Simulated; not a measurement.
Wanted: an absorber whose onset lies between 1.0 and 1.6 eV, as computed with an electronic-structure code, PBE, independent particles, with spin-orbit coupling.

Task: Which candidate fits best?
A. PbO (P4/nmm)
B. KTaO3 (Pm-3m)
C. ZnInGaO4 (R3m)
D. CdF2 (Fm-3m)
E. BAs (F-43m)

Result: C. ZnInGaO4: onset 1.19 eV, n(1550 nm) = 2.24, ε∞ 4.81/4.86; CdF2: onset 3.84 eV, n(1550 nm) = 1.72, ε∞ 2.95; BAs: onset 3.10 eV, n(1550 nm) = 3.21, ε∞ 10.10; PbO: onset 2.16 eV, n(1550 nm) = 2.80, ε∞ 7.62/6.75; KTaO3: onset 2.72 eV, n(1550 nm) = 2.36, ε∞ 5.47. Onset means α over 10⁴ cm⁻¹ along the first axis, or the direct gap if that lies higher, at a semilocal gap, which is as a rule too small; an indirect gap lets a real crystal absorb weakly lower down.

Measured cost of this study's runs, whether or not they are used above (cutoff 420 eV), on shared hosts:

| run | level | formula | atoms | k-mesh | dense mesh | hardware | wall time |
| --- | --- | --- | --- | --- | --- | --- | --- |
| SCF and bands | PBE | CdF2 | 3 | 7×7×7 | – | 4 threads of Intel Xeon 6975P-C (Granite Rapids) | 0.46 s |
| SCF and optical response | PBE, spin-orbit | CdF2 | 3 | 7×7×7 | 8×8×8 | 4 threads of Intel Xeon 6975P-C (Granite Rapids) | 16 s |
| SCF and bands | PBE | BAs | 2 | 8×8×8 | – | 4 threads of Arm Neoverse V2 | 1.2 s |
| SCF and optical response | PBE, spin-orbit | BAs | 2 | 8×8×8 | 12×12×12 | 4 threads of Arm Neoverse V2 | 30 s |
| SCF and bands | PBE | PbO | 4 | 6×6×5 | – | 4 threads of Arm Neoverse V2 | 2 s |
| SCF and optical response | PBE, spin-orbit | PbO | 4 | 6×6×5 | 8×8×6 | 4 threads of Arm Neoverse V2 | 3.3 min |
| SCF and bands | PBE | ZnInGaO4 | 7 | 8×8×8 | – | 4 threads of Arm Neoverse V1 | 12 s |
| SCF and optical response | PBE, spin-orbit | ZnInGaO4 | 7 | 8×8×8 | 8×8×8 | 4 threads of Arm Neoverse V1 | 15 min |
| SCF and bands | PBE | KTaO3 | 5 | 6×6×6 | – | 2 threads of Arm Neoverse V2 | 2.4 s |
| SCF and optical response | PBE, spin-orbit | KTaO3 | 5 | 6×6×6 | 6×6×6 | 2 threads of Arm Neoverse V2 | 2.2 min |
